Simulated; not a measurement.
# Irreducible k-points of a Γ-centred 4×4×4 mesh for germanium

## Problem

A band-structure program samples the Brillouin zone of germanium, in the diamond structure with two atoms in the primitive cell, on a Γ-centred mesh. It need solve the electronic problem only once for each set of k-points related by symmetry. At a fixed mesh the cost of a ground-state run is close to proportional to the number of such sets, so the count is worth knowing before the run is started.

The mesh points are

$$\mathbf k=\tfrac14\,(m_1\mathbf b_1+m_2\mathbf b_2+m_3\mathbf b_3),\qquad m_i=0,1,2,3,$$

where the reciprocal vectors are parallel to $\mathbf b_1\propto(-1,1,1)$, $\mathbf b_2\propto(1,-1,1)$ and $\mathbf b_3\propto(1,1,-1)$ on the cubic axes.

| quantity | symbol | value | unit | origin |
| --- | --- | --- | --- | --- |
| divisions along reciprocal vector 1 | $n_1$ | 4 | – | setting of the run |
| divisions along reciprocal vector 2 | $n_2$ | 4 | – | setting of the run |
| divisions along reciprocal vector 3 | $n_3$ | 4 | – | setting of the run |
| order of the point group | $∣P∣$ | 48 | – | from the space group |
| order of the group acting on k (point group with k → −k added) | $∣G∣$ | 48 | – | from the space group |
| mesh points with k ≡ −k | $F(I)$ | 8 | – | 2 for each even division and 1 for each odd one, multiplied |

(a) Find the group that relates k-points of equal energy, and estimate the number of inequivalent points by simple division. Is the estimate a bound?

(b) Count the inequivalent points exactly.

(c) What share of the largest conceivable saving does this mesh reach, and what limits it?

(d) How many points would remain if the crystal lost all its point symmetry but stayed non-magnetic?

## The group that acts on k

The one-electron Hamiltonian commutes with every space-group operation, which consists of a point part $R$ and a translation. Applied to a Bloch state at $\mathbf k$, the operation gives a Bloch state at $R\mathbf k$ with the same energy. The translation supplies only a phase, so screw axes and glide planes count like their point parts:

$$E_n(R\mathbf k)=E_n(\mathbf k).$$

In a non-magnetic crystal time reversal gives $E_n(-\mathbf k)=E_n(\mathbf k)$ as well. The group $G$ is therefore the point group with inversion added. Germanium already has an inversion centre, so time reversal adds nothing and $|G|=|P|=48$.

The mesh holds

$$N=n_1n_2n_3=4\times4\times4=64$$

points. A general point has $|G|$ distinct images, and no point has more. Division therefore gives a lower bound:

$$\frac{N}{|G|}=\frac{64}{48}=1.33.$$

## Counting fixed points

Points on axes and mirror planes have fewer images, as do points on zone faces that an operation returns to themselves up to a reciprocal-lattice vector. To account for them, count the pairs $(R,\mathbf k)$ with $R\mathbf k\equiv\mathbf k$, where $\equiv$ means equality up to such a vector.

Summed over operations, the number of pairs is $\sum_R F(R)$. Summed over points, a point with $s$ distinct images is fixed by $|G|/s$ operations, so each complete set of images contributes exactly $|G|$. Equating the two sums gives Burnside's lemma:

$$N_{irr}=\frac{1}{|G|}\sum_R F(R).$$

To find $F$, write the action of $R$ on the integers $m_i$ and solve for the points that stay in place. One example of each kind follows, with all congruences modulo 4:

- Mirror exchanging $\mathbf b_1$ and $\mathbf b_2$: $m_1\equiv m_2$.
- Mirror $x\to-x$: $m_1\equiv m_2+m_3$.
- Inversion: $2m_i\equiv0$ for every $i$. The solutions are Γ, the three X points and the four L points.
- Twofold rotation about $z$: $2m_3\equiv0$ and $m_1\equiv m_2+m_3$.
- Twofold rotation about a face diagonal: $m_1\equiv-m_2$ and $2m_3\equiv0$.
- Fourfold rotation about $z$: $m_1\equiv m_2$ and $m_3\equiv0$.
- Fourfold rotoinversion about $z$: $m_1\equiv-m_2$ and $m_3\equiv2m_2$.
- Threefold rotation about $[111]$: $m_1\equiv m_2\equiv m_3$.
- Threefold rotoinversion about $[111]$: the same, with $2m_1\equiv0$.

Operations that differ only in the choice among equivalent axes or planes fix equally many points, because $G$ maps the mesh onto itself.

operations of G on this mesh, gathered by kind and by the number of mesh points that each leaves in place (from the rotation matrices in the basis of the cell: F counts the solutions of (Rᵀ − 1)k = integer vector on the mesh):

| kind of operation | number of operations | fixed points F of each | product |
| --- | --- | --- | --- |
| identity | 1 | 64 | 64 |
| mirror | 9 | 16 | 144 |
| inversion | 1 | 8 | 8 |
| twofold rotation | 9 | 8 | 72 |
| fourfold rotation | 6 | 4 | 24 |
| fourfold rotoinversion | 6 | 4 | 24 |
| threefold rotation | 8 | 4 | 32 |
| threefold rotoinversion | 8 | 2 | 16 |

Adding the last column gives $\sum_R F(R)=384$, and hence

$$N_{irr}=\frac{384}{48}=8.$$

## Why the saving is modest

The full mesh is reduced by the factor

$$\frac{N}{N_{irr}}=\frac{64}{8}=8,$$

which is a share

$$\eta=\frac{8}{48}=0.17$$

of the ideal saving.

The largest correction comes from the mirrors: they contribute 144 to the sum, more than the 64 of the identity. In fact, this mesh has no general point at all. The nine mirror planes are the three conditions $m_i\equiv m_j$, the three conditions $m_i\equiv0$ and the three conditions $m_i\equiv m_j+m_k$. A point that escapes the first six must have the values 1, 2 and 3 in some order, and since $3=1+2$ it lies on one of the last three. No point therefore has 48 distinct images, and the assumption behind the simple division holds nowhere on the mesh.

With $n$ divisions in each direction, every mirror fixes $n^2$ points, so the nine together add $9/n$ of the leading term $n^3$. This falls to a tenth only near $n=90$. The ideal saving is thus approached slowly.

## Time reversal alone

Without point symmetry, only the identity and $\mathbf k\to-\mathbf k$ remain. The same lemma gives

$$N_{TR}=\frac{N+F(I)}{2}=\frac{64+8}{2}=36.$$

The count exceeds half the mesh because the eight points fixed by inversion have no partner.

## Against the program's own count

The reference is the number of points to which the program reduced the mesh in a hybrid-functional (HSE06) calculation. The structure used there goes back to an entry of the Crystallography Open Database.

| quantity | estimate | reference | unit | estimate less reference |
| --- | --- | --- | --- | --- |
| irreducible k-points, against the number that the program reduced the mesh to | 8 | 8 (a) | – | 0 |
| rough estimate, against the same number | 1.33 | 8 (a) | – | −6.67 (factor 0.17) |

(a) Full calculation: unnamed code, DFT, HSE06, plane waves, PAW; PAW set soft_1.

The exact count agrees, as it must, since the program also worked with 48 symmetry operations. This checks the symmetry bookkeeping; the functional does not enter. The simple division is too low by a factor of six, for the reason found above.

## Range of validity

The lemma is exact for any mesh that $G$ maps onto itself. If a shift or unequal divisions break that property, only the operations that preserve the mesh may be used in the count.

Temperature and doping do not matter as long as the average crystal keeps its symmetry and the calculation treats that average. A uniform change of volume also leaves the count unchanged. A shear or uniaxial strain, a displaced atom, an electric field or a snapshot of thermal motion leaves a smaller group, for which the sum must be taken again. The count can then rise as far as $N_{TR}$ in a non-magnetic crystal. If magnetic order removes time reversal and no other operation relating k-points survives, all $N$ points must be calculated.

Measured cost of this study's runs, whether or not they are used above (Ge, 2 atoms), all on 1 × NVIDIA H100 80GB HBM3 (shared by up to 6 runs) with 3 threads of AMD EPYC 7R13 (Zen 3), shared host:

| run | level | k-mesh | cutoff | runs | wall time |
| --- | --- | --- | --- | --- | --- |
| relaxation of atoms | r2SCAN | 6×6×6 | 500 eV | 2 | 5 to 6.2 s each |
| SCF and bands | HSE06 | 4×4×4 | 420 eV | 1 | 11 s |
